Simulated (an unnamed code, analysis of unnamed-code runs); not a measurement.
## monolayer SnS with V_S

Question: what does V_S cost in monolayer SnS, which spin state does it take, and where do its states lie against the vacuum level? Model: a cell of 36 host atoms with 1 S taken out, with vacuum above and below.

Method: plane-wave PAW DFT, PBE; supercells relaxed in a periodic cell with vacuum, the primitive cell and the final single points with the Coulomb interaction cut along the normal, in the unnamed code.

Report form: the programs' logs are mostly left out.

## 1. The structure

The cell holds 35 atoms: 18 Sn and 17 S. Cell: a = 12.962 Å, b = 12.219 Å, c = 33.000 Å, α = 90.0°, β = 90.0°, γ = 90.0°. It derives from SnS (SnS monolayer (from Pnma)), repeated 3×3×1. Vacuum lies along c. Nearest the centre at fractional (0.472, 0.500, 0.462): Sn18 at 2.63 Å, Sn20 at 2.75 Å, Sn17 at 2.75 Å, Sn28 at 3.20 Å, Sn32 at 3.20 Å, S22 at 3.89 Å, S7 at 3.90 Å, S19 at 3.90 Å.

As a file:

```xyz
35
Lattice="12.9617 0.0000 0.0000 0.0000 12.2195 0.0000 0.0000 0.0000 33.0000" Properties=species:S:1:pos:R:3
Sn   -0.0578    0.0004   15.1441
Sn    2.1013    2.0345   17.8540
S     3.9538    0.0015   17.7666
S     1.7948    2.0394   15.2381
Sn   -0.0551    4.0714   15.1443
Sn    2.1014    6.1066   17.8584
S     3.9539    4.0736   17.7665
S     1.7895    6.1076   15.2430
Sn   -0.0598    8.1463   15.1478
Sn    2.1016   10.1830   17.8578
S     3.9483    8.1458   17.7697
S     1.7931   10.1852   15.2410
Sn    4.2622   -0.0026   15.1504
Sn    6.4225    2.0354   17.8559
S     8.2699   -0.0014   17.7574
S     6.1110    2.0382   15.2403
Sn    4.2625    4.0747   15.1506
Sn    6.4241    6.1103   17.8566
S     8.2738    4.0736   17.7651
Sn    4.2593    8.1466   15.1543
Sn    6.4258   10.1800   17.8556
S     8.2752    8.1468   17.7588
S     6.1096   10.1806   15.2411
Sn    8.5809   -0.0006   15.1416
Sn   10.7379    2.0375   17.8470
S    12.5903    0.0023   17.7580
S    10.4251    2.0349   15.2317
Sn    8.5753    4.0740   15.1487
Sn   10.7416    6.1107   17.8515
S    12.5860    4.0725   17.7590
S    10.4321    6.1113   15.2355
Sn    8.5872    8.1445   15.1420
Sn   10.7425   10.1850   17.8468
S    12.5951    8.1476   17.7622
S    10.4371   10.1820   15.2311
```

The cell's shortest repeat is 12.2 Å. The defect is built on the structure that the defect-free cell relaxes to from random displacements, which lies below the symmetric one at these k-points.

## 2. The perfect sheet

One layer is cut from the bulk crystal and relaxed, atoms and in-plane cell, with the Coulomb interaction cut along the normal so that the layer doesn't feel its images.

cell/input.yaml

```yaml
crystal:
  lattice:
    - [4.334, 0.0, 0.0]
    - [0.0, 3.987, 0.0]
    - [0.0, 0.0, 26.92544]
  atoms:
    - { symbol: Sn, position: [0.0, 0.0, 0.4456752] }
    - { symbol: Sn, position: [0.5, 0.5, 0.5543248] }
    - { symbol: S, position: [0.9009, 0.0, 0.5419291] }
    - { symbol: S, position: [0.4009, 0.5, 0.4580709] }
  periodic: [true, true, false]
basis:
  ecutwfc: 420
  xc_grid: 2
hamiltonian:
  xc: pbe
kpoints:
  mp_grid: { grid: [8, 8, 1] }
scf:
  occupations: { method: fermi_dirac, width: 0.02 }
  max_iter: 80
relax:
  f_tol: 0.005
  max_steps: 60
  cell: {}
output:
  forces: true
checkpoint:
  write: "../cell.run"
  compress: false
  write_wavefunctions: false
  write_every: 100000
```

The run is started by

```console
$ dft run input.yaml --threads 4 --pin off --max-ram 15073MiB --backend cpu --events-out ev --progress --plain --runs-dir out
```

Elapsed: 39 s, on 4 threads of Arm Neoverse V2, shared host; peak memory 0.83 GiB; 2.5 min of CPU time.

The in-plane vectors went from 4.334 and 3.987 Å, as in the bulk, to 4.321 and 4.073 Å; the layer is 2.86 Å thick between its outer atoms.

## 3. Does the sheet stay flat and symmetric?

The defect-free supercell is relaxed from atoms displaced by 0.08 Å at random. A buckling or a charge-density wave of the sheet itself would otherwise be counted to the defect.

pristine.relax/input.yaml

```yaml
crystal:
  lattice:
    - [12.9617323981, 0.0, 0.0]
    - [0.0, 12.2194792906, 0.0]
    - [0.0, 0.0, 15.0]
  atoms:
    - { symbol: Sn, position: [-0.0027903734, 0.0, 0.4047542472] }
    - { symbol: Sn, position: [0.1638762933, 0.1666666667, 0.5952457528] }
    - { symbol: S, position: [0.3030903734, 0.0, 0.5759359516] }
    - { symbol: S, position: [0.1364237067, 0.1666666667, 0.4240640484] }
[... 26 atom lines left out ...]
    - { symbol: S, position: [0.9697570401, 0.3333333333, 0.5759359516] }
    - { symbol: S, position: [0.8030903734, 0.5, 0.4240640484] }
    - { symbol: Sn, position: [0.6638762933, 0.6666666667, 0.4047542472] }
    - { symbol: Sn, position: [0.8305429599, 0.8333333333, 0.5952457528] }
    - { symbol: S, position: [0.9697570401, 0.6666666667, 0.5759359516] }
    - { symbol: S, position: [0.8030903734, 0.8333333333, 0.4240640484] }
basis:
  ecutwfc: 420
  xc_grid: 2
hamiltonian:
  xc: pbe
kpoints:
  mp_grid: { grid: [1, 1, 1] }
scf:
  occupations: { method: fermi_dirac, width: 0.01 }
  max_iter: 80
output:
  forces: true
relax:
  f_tol: 0.015
  max_steps: 100
  random_displacement: { amplitude: 0.08, seed: 5115 }
```

Run time: 36 s. Hardware: 4 threads; peak memory 1.9 GiB; 2.3 min of CPU time.

At the zone centre alone the symmetric supercell lies within 2 meV an atom of the primitive cell's dense mesh.

It ends 0.287 eV below the symmetric cell, with the primitive period kept: the supercell's coarser k-points move the atoms, and the defect is built on these positions.

## 4. Band edges against the vacuum level

With the interaction cut along the normal, the potential far from the sheet is the zero of energy, so band edges and defect states of different cells share one scale, as long as a cell has no dipole along the normal.

The cell differs from the one that the last finished run ended in (c 15.000 → 33.000 Å).

host/input.yaml

```yaml
crystal:
  lattice:
    - [12.9617323981, 0.0, 0.0]
    - [0.0, 12.2194792906, 0.0]
    - [0.0, 0.0, 33.0]
  atoms:
    - { symbol: Sn, position: [-0.0044564665, 3.29465e-05, 0.4589133406] }
    - { symbol: Sn, position: [0.162112375, 0.1664981808, 0.5410302668] }
    - { symbol: S, position: [0.3050383556, 0.0001199355, 0.5383820151] }
    - { symbol: S, position: [0.1384723437, 0.1668934858, 0.4617598034] }
    - { symbol: Sn, position: [-0.0042527879, 0.3331886152, 0.4589167594] }
[... 25 atom lines left out ...]
    - { symbol: S, position: [0.9710097061, 0.3332760379, 0.5381528291] }
    - { symbol: S, position: [0.804842157, 0.5001296187, 0.4616820658] }
    - { symbol: Sn, position: [0.6625027259, 0.6665143744, 0.4588477937] }
    - { symbol: Sn, position: [0.8287824573, 0.8335057777, 0.5408113572] }
    - { symbol: S, position: [0.9717160492, 0.6667702545, 0.5382499529] }
    - { symbol: S, position: [0.8052227587, 0.833255951, 0.461548879] }
  periodic: [true, true, false]
basis:
  ecutwfc: 420
  xc_grid: 2
hamiltonian:
  xc: pbe
kpoints:
  mp_grid: { grid: [1, 1, 1] }
scf:
  occupations: { method: fixed }
  max_iter: 80
output:
  forces: true
  eigenvalues: true
  write_potential: true
  volumetric_format: npy
```

Elapsed: 36 s, on 4 threads; peak memory 3.9 GiB.

No search for the edges ended, so they are those of this mesh alone, and the true gap can be smaller. The valence top lies 4.73 eV and the conduction bottom 2.93 eV below the vacuum level: a gap of 1.79 eV.

## 5. Relaxing the neutral defect

Atoms start from random displacements, so no symmetry is imposed. The relaxation runs in a plain periodic cell, 17 Å high against 33 Å with the cut-off, with 14 Å between the perfect sheet and its image; that is cheaper, but a defect with a dipole feels the field of its images there.

q0.relax/input.yaml

```yaml
crystal:
  lattice:
    - [12.9617324, 0.0, 0.0]
    - [0.0, 12.21947929, 0.0]
    - [0.0, 0.0, 17.0]
  atoms:
    - { symbol: Sn, position: [-0.00445647, 3.295e-05, 0.42024354] }
    - { symbol: Sn, position: [0.16211238, 0.16649818, 0.57964699] }
    - { symbol: S, position: [0.30503836, 0.00011994, 0.57450626] }
    - { symbol: S, position: [0.13847234, 0.16689349, 0.42576903] }
    - { symbol: Sn, position: [-0.00425279, 0.33318862, 0.42025018] }
    - { symbol: Sn, position: [0.16212556, 0.49974387, 0.57990875] }
    - { symbol: S, position: [0.30504569, 0.33337138, 0.57450233] }
    - { symbol: S, position: [0.13805731, 0.49982603, 0.42605668] }
[... 23 atom lines left out ...]
    - { symbol: Sn, position: [0.66250273, 0.66651437, 0.42011631] }
    - { symbol: Sn, position: [0.82878246, 0.83350578, 0.57922205] }
    - { symbol: S, position: [0.97171605, 0.66677025, 0.57424991] }
    - { symbol: S, position: [0.80522276, 0.83325595, 0.42535959] }
basis:
  ecutwfc: 420
  xc_grid: 2
hamiltonian:
  xc: pbe
kpoints:
  mp_grid: { grid: [1, 1, 1] }
scf:
  occupations: { method: fixed }
  max_iter: 80
output:
  forces: true
relax:
  f_tol: 0.02
  max_steps: 80
  random_displacement: { amplitude: 0.08, seed: 5065 }
```

The job ended after 90 s (4 threads; peak memory 2.1 GiB).

In the next tables energies count from the displaced start, and moves from the positions in the input.

Relaxation path:

| step | energy less that of the first step (eV) | largest force component (eV/Å) |
| --- | --- | --- |
| 1 | 0.0000 | 0.7760 |
| 2 | -0.6616 | 0.3927 |
| 3 | -0.7669 | 0.2461 |
| 4 | -0.8085 | 0.0863 |
| 5 | -0.8209 | 0.0532 |
| 6 | -0.8151 | 0.0990 |
| 7 | -0.8305 | 0.0282 |
| 8 | -0.8226 | 0.1113 |
| 9 | -0.8323 | 0.0266 |
| 10 | -0.8314 | 0.0885 |
| 11 | -0.8338 | 0.0093 |

Relaxation steps 6, 8, 10 were tried and not accepted.

The atoms that moved most (Å, from the sites as typed, ahead of the random displacement, the mean shift of all atoms taken out):

| atom | dx | dy | dz | length |
| --- | --- | --- | --- | --- |
| Sn20 | 0.267 | -0.308 | 0.167 | 0.441 |
| Sn17 | 0.266 | 0.307 | 0.170 | 0.440 |
| S26 | -0.078 | -0.004 | -0.181 | 0.197 |
| Sn1 | 0.099 | -0.002 | -0.154 | 0.183 |
| Sn18 | -0.134 | -0.001 | 0.043 | 0.140 |
| S35 | -0.101 | -0.072 | -0.029 | 0.127 |
| S27 | -0.088 | 0.074 | -0.029 | 0.119 |
| Sn24 | -0.094 | 0.001 | 0.005 | 0.094 |

The relaxed structure:

```xyz
35
Lattice="12.9617 0.0000 0.0000 0.0000 12.2195 0.0000 0.0000 0.0000 17.0000" Properties=species:S:1:pos:R:3
Sn    0.0593   -0.0127    6.9905
Sn    2.0771    1.9786    9.8521
S     4.0026   -0.0110    9.7892
S     1.8472    1.9841    7.2582
Sn   -0.0223    4.0760    7.1571
Sn    2.0703    6.0976    9.8948
S     3.9208    4.0255    9.7956
S     1.8691    6.0986    7.2790
Sn   -0.0208    8.1191    7.1571
Sn    2.0776   10.2173    9.8525
S     3.9227    8.1694    9.7975
S     1.8518   10.2131    7.2581
Sn    4.2560   -0.0125    7.1829
Sn    6.4415    2.0449    9.8646
S     8.3014   -0.0114    9.7540
S     6.1678    2.1039    7.2603
Sn    4.5465    4.3705    7.3201
Sn    6.3086    6.0973    9.8999
S     8.2554    4.1180    9.7065
Sn    4.5448    7.8272    7.3211
Sn    6.4410   10.1503    9.8642
S     8.2521    8.0784    9.7035
S     6.1639   10.0949    7.2603
Sn    8.5051   -0.0116    7.1460
Sn   10.6997    2.0348    9.7937
S    12.5304   -0.0127    9.5765
S    10.3550    2.0978    7.2023
Sn    8.5538    4.0986    7.1348
Sn   10.7576    6.0985    9.8336
S    12.6234    4.0369    9.7557
S    10.5319    6.1001    7.2244
Sn    8.5563    8.0967    7.1319
Sn   10.7007   10.1608    9.7938
S    12.6257    8.1611    9.7557
S    10.3540   10.0987    7.2025
```

Neighbours of the ideal centre at the end:

| atom | distance (Å) |
| --- | --- |
| Sn20 | 2.324 |
| Sn17 | 2.344 |
| Sn18 | 2.666 |
| Sn32 | 3.150 |
| Sn28 | 3.167 |
| S22 | 3.808 |
| S19 | 3.827 |
| S11 | 3.944 |
| S7 | 3.960 |
| S23 | 3.982 |

With the common shift of the atoms taken out, the largest displacement is 0.44 Å, and the sheet with its defect is 0.19 Å thicker than the perfect one.

## 6. Energies and states on the vacuum scale

Single points with the cut-off give energies without the images along the normal, and levels against the vacuum; the images in the plane remain.

The cell differs from the one that the last finished run ended in (c 17.000 → 33.000 Å).

q0.point.pbe/input.yaml

```yaml
crystal:
  lattice:
    - [12.9617324, 0.0, 0.0]
    - [0.0, 12.21947929, 0.0]
    - [0.0, 0.0, 33.0]
  atoms:
    - { symbol: Sn, position: [0.00457629, -0.00103784, 0.45425663] }
    - { symbol: Sn, position: [0.16024627, 0.16192071, 0.54097267] }
[... 14 atom lines left out ...]
    - { symbol: Sn, position: [0.35076708, 0.35766396, 0.46424617] }
    - { symbol: Sn, position: [0.48671321, 0.4989849, 0.54242179] }
[... 1 atom line left out ...]
    - { symbol: Sn, position: [0.35062902, 0.64055274, 0.46427557] }
[... 1 atom line left out ...]
    - { symbol: S, position: [0.63664951, 0.66110595, 0.53646842] }
[... 5 atom lines left out ...]
    - { symbol: Sn, position: [0.65992621, 0.33541228, 0.45862992] }
[... 3 atom lines left out ...]
    - { symbol: Sn, position: [0.66012024, 0.66260476, 0.45854187] }
[... 2 atom lines left out ...]
    - { symbol: S, position: [0.79881645, 0.82644307, 0.46068164] }
  periodic: [true, true, false]
basis:
  ecutwfc: 420
  xc_grid: 2
hamiltonian:
  xc: pbe
kpoints:
  mp_grid: { grid: [1, 1, 1] }
scf:
  occupations: { method: fixed }
  max_iter: 80
output:
  forces: true
  eigenvalues: true
  eigenstates: { localisation: true }
  populations: true
  band_densities: [{ bands: [v1, v1] }, { bands: [c1, c1] }]
  dos: { e_range: [-4, 4], de: 0.05, method: smearing }
  write_density: true
  write_potential: true
  volumetric_format: npy
checkpoint:
  write: "../q0.point.pbe.run"
  compress: false
  write_wavefunctions: false
  write_every: 100000
```

Wall time 39 s (4 threads); peak memory 3.9 GiB; 2.5 min of CPU time.

With the cut-off the largest force on the relaxed structure is 0.011 eV/Å, so the structure stays at rest.

States next to the filling edge at the first k-point, on the run's own zero (eigenstates.tsv). The participation number counts the atoms that a state is spread over, of 35; bands count from 0.

| spin | band | energy (eV) | occupation | participation | largest share on | share |
| --- | --- | --- | --- | --- | --- | --- |
| both | 171 | -5.229 | 2.00 | 25.5 | S23 | 0.06 |
| both | 172 | -5.221 | 2.00 | 21.6 | S3 | 0.10 |
| both | 173 | -5.158 | 2.00 | 21.8 | S26 | 0.07 |
| both | 174 | -5.041 | 2.00 | 20.0 | S34 | 0.09 |
| both | 175 | -4.880 | 2.00 | 25.7 | S3 | 0.06 |
| both | 176 | -4.245 | 2.00 | 7.4 | Sn18 | 0.30 |
| both | 177 | -3.120 | 0.00 | 21.1 | Sn20 | 0.10 |
| both | 178 | -2.969 | 0.00 | 11.9 | Sn20 | 0.19 |
| both | 179 | -2.917 | 0.00 | 26.4 | Sn1 | 0.09 |
| both | 180 | -2.849 | 0.00 | 26.7 | Sn1 | 0.07 |
| both | 181 | -2.804 | 0.00 | 27.9 | Sn2 | 0.05 |

Under PBE at the zone centre alone, the highest filled state is spread over 7 of 35 atoms, and the lowest empty one, 1.12 eV above it, is spread over 21 of 35 atoms.

Löwdin populations of the atoms near the centre, and their excess over far atoms of the same element, which can also hold differences between inequivalent host sites (the log counts sites from 0):

| atom | distance from the centre (Å) | electrons | excess |
| --- | --- | --- | --- |
| Sn20 | 2.32 | 13.657 | 0.140 |
| Sn17 | 2.34 | 13.658 | 0.141 |
| Sn18 | 2.67 | 13.795 | 0.278 |
| Sn32 | 3.15 | 13.549 | 0.033 |
| Sn28 | 3.17 | 13.549 | 0.033 |
| S22 | 3.81 | 6.390 | -0.016 |
| S19 | 3.83 | 6.390 | -0.016 |
| S11 | 3.94 | 6.376 | -0.030 |

(Part 1 of 2 ends here.)

[Logs are printed without paths, hosts, clocks, repeated set-up lines and the standing remarks that a program may print on its own settings, such as how far it seeks lower states.]

[Hosts, paths, dates, database ids (printed as entryN), source tags and the programs' standing remarks are cut or masked in the printed files.]

[Maps of the electrostatic potential energy from the unnamed code leave out the sawtooth potential of an applied field or a dipole correction, so their vacuum need not be flat.]
